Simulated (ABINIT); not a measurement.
In doubt: a PseudoDojo file used here is known to give poor structures and forces, which bears on pressures, cells, forces and phonons.

Two runs on CuCl (Nantokite).

The database entry behind the starting cell differs from later determinations by our own check (0.1 to 0.3 % short, probably kX units), so it need not match the best structure at ambient conditions.

```
Cu Cl
1.0
     0.00000    2.70285    2.70285
     2.70285    0.00000    2.70285
     2.70285    2.70285    0.00000
Cu Cl
1 1
Direct
  0.00000 0.00000 0.00000
  0.25000 0.25000 0.25000
```

The cell and positions come from the Crystallography Open Database and are kept as given unless a step says otherwise.

The first (ABINIT, G0W0 on PBE, norm-conserving files, 4×4×4 mesh, 116 bands, screening to 163.3 eV, Godby-Needs plasmon pole) moved the gap on the mesh from 0.53 eV to 1.09 eV.

**Question.** What gap does the second give (ABINIT, evGW0 on PBE, norm-conserving files, 4×4×4 mesh, 116 bands, screening to 163.3 eV, Godby-Needs plasmon pole, carried to self-consistency)?

1.27 eV, that is +0.17 eV from the first. Updating the levels in G widens the gap a little.

The 4×4×4 mesh is coarse for this cell, which bears on the long-range parts of exchange and screening.

A d shell, filled or nearly so, lies near the gap. One-shot GW converges very slowly in bands there, not always from below, and on a semilocal start the gap tends to come out low; starts rich in exact exchange can overshoot instead.

Measured cost of this study's runs, whether or not they are used above (ABINIT, PBE, CuCl, 2 atoms, cutoff 42 Ha), all on 8 MPI ranks of Arm Neoverse V2, shared host:

| run | k-mesh | bands | screening cutoff | frequencies | runs | wall time |
| --- | --- | --- | --- | --- | --- | --- |
| SCF | 6×6×6 | – | – | – | 1 | 8.9 s |
| states at fixed density | 4×4×4 | 124 | – | – | 1 | 31 s |
| screening | 4×4×4 | 116 | 6 Ha | plasmon pole | 1 | 14 s |
| G0W0 self-energy | 4×4×4 | 116 | 6 Ha | plasmon pole | 1 | 3.3 s |
| evGW0 self-energy, one cycle | 4×4×4 | 116 | 6 Ha | plasmon pole | 2 | 63 to 64 s each |

Each time is that of one step. Some steps read the files of earlier runs, which need not all be listed here.

[Paths, hosts, dates, memory and timing lines, banners, echoed tables and standing remarks are left out of the program output.]

[Logs are printed without paths, hosts, clocks, repeated set-up lines and the standing remarks that a program may print on its own settings, such as how far it seeks lower states.]

[Runs of the session that timed out or met a known fault of the program may be left out.]

[Hosts, paths, dates, database ids (printed as entryN), source tags and the programs' standing remarks are cut or masked in the printed files.]

[G0W0 gaps are taken among the corrected bands and points alone; a level outside them can change the order at an edge.]

[Where the unnamed code stands beside ABINIT at settings called matched, ABINIT's density can come from a denser mesh and the files from another edition; pairs whose starting gaps differed by over 0.03 eV were left out, so agreement reads better than it is.]
